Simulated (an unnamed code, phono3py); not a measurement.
# AlAs (F-43m): thermal conductivity with phono3py, part 5 of 5

The second- and third-order constants of AlAs come from an earlier supercell run; what does phono3py make of them?

What experiment has found for this phase:
- thermal conductivity 98 W/m/K near room temperature (given in “Combining the AFLOW GIBBS and Elastic Libraries to efficiently and robustly screen thermo-mechanical properties of solids”, 2017, arXiv:1611.05714)

phono3py 4.10.0; DFT LDA, scalar-relativistic, plane waves, PAW; phono3py on the unnamed code's force constants.

So far, κ at 300 K (W/m/K): step 2 (relaxation-time solution) 76.5; step 16 (Gaussian smearing, third order supercell 3×3×3, supercell 6×6×6) 76.6; step 17 (Gaussian smearing, third order supercell 3×3×3, supercell 6×6×6 (run 2)) 67.0; step 19 (without the dipole term, third order supercell 3×3×3, supercell 6×6×6) 78.6; step 20 (a changed mass, third order supercell 3×3×3, supercell 6×6×6) 108.

### Step 21. Mass disorder, third order supercell 3×3×3, supercell 6×6×6

A typed mass variance takes the place of the natural one on the sites of one element, as a model of more or less disorder.

Contents of phono3py.yaml:

```yaml
phono3py:
  version: "4.10.0"
  frequency_unit_conversion_factor: 15.633302
  symmetry_tolerance: 1.00000e-05

physical_unit:
  atomic_mass: "AMU"
  length: "angstrom"

space_group:
  type: "F-43m"
  number: 216
  Hall_symbol: "F -4 2 3"

primitive_matrix:
- [  1.000000000000000,  0.000000000000000,  0.000000000000000 ]
- [  0.000000000000000,  1.000000000000000,  0.000000000000000 ]
- [  0.000000000000000,  0.000000000000000,  1.000000000000000 ]

supercell_matrix:
- [   3,   0,   0 ]
- [   0,   3,   0 ]
- [   0,   0,   3 ]

# [primitive_cell block left out]
unit_cell:
  lattice:
  - [     0.000000000000000,     2.814544499800000,     2.814544499800000 ] # a
  - [     2.814544499800000,     0.000000000000000,     2.814544499800000 ] # b
  - [     2.814544499800000,     2.814544499800000,     0.000000000000000 ] # c
  points:
  - symbol: Al # 1
    coordinates: [  0.000000000000000,  0.000000000000000,  0.000000000000000 ]
    mass: 26.981538
    reduced_to: 1
  - symbol: As # 2
    coordinates: [  0.250000000000000,  0.250000000000000,  0.250000000000000 ]
    mass: 74.921595
    reduced_to: 2

# [supercell block left out]
phonon_supercell_matrix:
- [   6,   0,   0 ]
- [   0,   6,   0 ]
- [   0,   0,   6 ]

# [phonon_primitive_cell block left out]
# [phonon_supercell block left out]
nac:
  born_effective_charge:
  - # 1 (Al)
    - [  2.148061507413876,  0.000000000000000,  0.000000000000000 ]
    - [  0.000000000000000,  2.148061507413876,  0.000000000000000 ]
    - [  0.000000000000000,  0.000000000000000,  2.148061507413876 ]
  - # 2 (As)
    - [ -2.148061507413876,  0.000000000000000,  0.000000000000000 ]
    - [  0.000000000000000, -2.148061507413876,  0.000000000000000 ]
    - [  0.000000000000000,  0.000000000000000, -2.148061507413876 ]
  dielectric_constant:
    - [  9.442739924587883,  0.000000000000000,  0.000000000000000 ]
    - [  0.000000000000000,  9.442739924587887,  0.000000000000000 ]
    - [  0.000000000000000,  0.000000000000000,  9.442739924587887 ]
  unit_conversion_factor: 14.399645
```

The run is started by

```bash
phono3py phono3py.yaml --mesh 19 19 19 --br --isotope --mv 0 0.1 --ts 100 150 200 300 400 500 600 800
```

Output:

```text
[banner, memory and clock lines left out]
Rust backend (phonors) using rayon (4 threads).
Running in phono3py.load mode.
Spglib version 2.8.0
----------------------------- General settings -----------------------------
Run mode: conductivity-RTA
HDF5 data compression filter: gzip
Crystal structure was read from "phono3py.yaml".
Supercell (dim): [3 3 3]
Phonon supercell (dim-fc2): [6 6 6]
Primitive matrix:
  [1. 0. 0.]
  [0. 1. 0.]
  [0. 0. 1.]
Spacegroup: F-43m (216)
Use -v option to watch primitive cell, unit cell, and supercell structures.
NAC parameters were read from "phono3py.yaml".
fc3 was read from "fc3.hdf5".
fc2 was read from "fc2.hdf5".
----------------------------- Force constants ------------------------------
Max drift of fc3: 0.00000000 (zzz) 0.00000000 (zzz) 0.00000000 (zzz)
Max drift of fc2: -0.00000000 (zz) -0.00000000 (zz)
--------------------------- Calculation settings ---------------------------
Non-analytical term correction (NAC): True
NAC unit conversion factor:  14.39964
BZ integration: Tetrahedron-method
Temperature:  100.0  150.0  200.0  300.0  400.0 ... 800.0
Cutoff frequency: 0.01
Mesh sampling: [ 19 19 19 ]
Generating grid system ... [ 19 19 19 ]
fc3-r2q-transformation over three atoms: True
--------------------------- Phonon calculations ----------------------------
  PRB 50, 13035(R) (1994), PRB 55, 10355 (1997)
  G-cutoff distance: 1.17, Number of G-points: 307, Lambda: 0.37
Running harmonic phonon calculations...
-------------------- Lattice thermal conductivity (RTA) --------------------
Running heat capacity calculations...
Running velocity calculations...
Running isotope scattering calculations with tetrahedron method...
======================= Grid point 0 (1/220) =======================
q-point: ( 0.00  0.00  0.00)
Boundary mean free path (millimeter): 1000.000
Mass variance parameters: 0.00e+00 1.00e-01
Number of triplets: 220
Frequency     group velocity (x, y, z)     |gv|
   0.000   (   0.000    0.000    0.000)    0.000
   0.000   (   0.000    0.000    0.000)    0.000
   0.000   (   0.000    0.000    0.000)    0.000
  10.751   (   0.000    0.000    0.000)    0.000
  10.751   (   0.000    0.000    0.000)    0.000
  10.751   (  -0.000    0.000    0.000)    0.000
======================= Grid point 1 (2/220) =======================
q-point: ( 0.05  0.00  0.00)
Boundary mean free path (millimeter): 1000.000
Mass variance parameters: 0.00e+00 1.00e-01
Number of triplets: 670
Frequency     group velocity (x, y, z)     |gv|
   0.469   ( -16.473   16.473   16.473)   28.532
   0.469   ( -16.473   16.473   16.473)   28.532
   1.026   ( -36.046   36.046   36.046)   62.433
  10.732   (   1.357   -1.357   -1.357)    2.350
  10.732   (   1.357   -1.357   -1.357)    2.350
  11.825   (   0.619   -0.619   -0.619)    1.072
[217 grid points left out]
======================= Grid point 1647 (220/220) =======================
q-point: (-0.26  0.47  0.21)
Boundary mean free path (millimeter): 1000.000
Mass variance parameters: 0.00e+00 1.00e-01
Number of triplets: 1810
Frequency     group velocity (x, y, z)     |gv|
   3.641   (  10.204    4.464   -0.000)   11.138
   3.959   (  -5.458    1.109    0.000)    5.570
   5.819   (   0.379   -2.165    0.000)    2.198
  10.024   (   4.691   -0.371   -0.000)    4.705
  10.118   (  -3.026    5.749   -0.000)    6.497
  10.262   (  -4.230   -8.715    0.000)    9.687
=================== End of collection of collisions ===================
----------- Thermal conductivity (W/m-k) with tetrahedron method -----------
#  T(K)        xx         yy         zz         yz         xz         xy
  100.0      11.932     11.932     11.932     -0.000     -0.000      0.000
  150.0      10.014     10.014     10.014     -0.000     -0.000      0.000
  200.0       8.822      8.822      8.822     -0.000     -0.000      0.000
  300.0       7.410      7.410      7.410     -0.000     -0.000      0.000
  400.0       6.555      6.555      6.555     -0.000     -0.000      0.000
  500.0       5.955      5.955      5.955     -0.000     -0.000      0.000
  600.0       5.499      5.499      5.499     -0.000     -0.000      0.000
  800.0       4.834      4.834      4.834     -0.000     -0.000      0.000

Thermal conductivity related properties were written into
"kappa-m191919.hdf5".
Summary of calculation was written in "phono3py.yaml".
```

Elapsed: 39 s, on 4 threads of Arm Neoverse V2, shared host; peak memory 0.29 GiB; 2.4 min of CPU time.

This step gave:

```yaml
kappa_at_300_k: 7.41 W/m/K
kappa_xx_yy_zz_at_300_k: 7.41, 7.41, 7.41 W/m/K
```

W/m/K. Kappa, by row:

| T (K) | xx | yy | zz | yz | xz | xy |
| --- | --- | --- | --- | --- | --- | --- |
| 100 | 11.93 | 11.93 | 11.93 | 0 | 0 | 0 |
| 150 | 10.01 | 10.01 | 10.01 | 0 | 0 | 0 |
| 200 | 8.822 | 8.822 | 8.822 | 0 | 0 | 0 |
| 300 | 7.41 | 7.41 | 7.41 | 0 | 0 | 0 |
| 400 | 6.555 | 6.555 | 6.555 | 0 | 0 | 0 |
| 500 | 5.955 | 5.955 | 5.955 | 0 | 0 | 0 |
| 600 | 5.499 | 5.499 | 5.499 | 0 | 0 | 0 |
| 800 | 4.834 | 4.834 | 4.834 | 0 | 0 | 0 |

κ at 300 K goes from 76.5 in the base run to 7.41 W/(m K).

### Step 22. An input with a fault, third order supercell 3×3×3, supercell 6×6×6

This input was changed on purpose, to see how the program answers.

phono3py.yaml is that of step 21.

The run is started by

```bash
phono3py phono3py.yaml --br --ts 300
```

Output:

```text
Rust backend (phonors) using rayon (4 threads).
Running in phono3py.load mode.
Spglib version 2.8.0
----------------------------- General settings -----------------------------
Run mode: conductivity-RTA
HDF5 data compression filter: gzip
Crystal structure was read from "phono3py.yaml".
Supercell (dim): [3 3 3]
Phonon supercell (dim-fc2): [6 6 6]
Primitive matrix:
  [1. 0. 0.]
  [0. 1. 0.]
  [0. 0. 1.]
Spacegroup: F-43m (216)
Use -v option to watch primitive cell, unit cell, and supercell structures.

Mesh numbers have to be specified.

  ___ _ __ _ __ ___  _ __
 / _ \ '__| '__/ _ \| '__|
|  __/ |  | | | (_) | |
 \___|_|  |_|  \___/|_|
```

It took 1.4 s on 4 threads; peak memory 0.29 GiB.

The run ended with an error.

The fault put into the input: no mesh.

### Step 23. Results

- κ at 300 K, RTA, natural isotopes, mesh 19×19×19: 76.5 W/m/K
- κ at 300 K, RTA, pure, mesh 19×19×19: 76.5 W/m/K
- κ at 300 K, LBTE, mesh 13×13×13: 76.0 W/m/K
- κ at 300 K, with coherences, mesh 19×19×19: 76.9 W/m/K
- κ at 300 K, no dipole term, mesh 19×19×19: 78.6 W/m/K

What this shows: On these constants κ of AlAs at 300 K is 76.5 W/(m K) in the base run, by relaxation time; smearing and coherences move that between 67.0 and 76.9. The full solution gives 76.0 W/(m K) (phono3py, mesh 13×13×13). On the same constants and mesh the unnamed code's figure, which includes its coherence part, and phono3py's, which doesn't, differ by up to 1.1 %; with phono3py's own coherence part added, which is defined differently, the largest difference is 0.50 %. The last step of the mesh series (17 to 23) moves κ at 300 K by +6.3 %, while the coarsest mesh gives 92 % of the densest value. Normal processes make 39 % of the three-phonon scattering at 300 K, weighting modes by their heat capacity. A boundary length of 0.01 µm leaves 7 % of κ at 300 K. A boundary length of 1 µm leaves 73 % of κ at 300 K. Scaling the mass of Al by 0.5 at fixed force constants, a model exercise, multiplies the isotope-free κ by 1.41. A mass variance of 0.1 on the As sites leaves 10 % of the base value. A measured thermal conductivity near room temperature is 98 W/m/K (arXiv:1611.05714); the calculated 76.0 W/m/K differs by -22 %. Missing scattering can't explain a value that is too low; the supercell, the cutoff, the meshes, the functional and the use of 0 K frequencies can.

[Logs are printed without paths, hosts, clocks, repeated set-up lines and the standing remarks that a program may print on its own settings, such as how far it seeks lower states.]

[Hosts, paths, dates, database ids (printed as entryN), source tags and the programs' standing remarks are cut or masked in the printed files.]

[A step with changed settings may run another functional than the one named; its input shows which.]

[Pressures of single members of a volume series are the stress at the run's cutoff; with an incomplete basis they can lie off −dE/dV of the same runs, and they are not shown converged.]
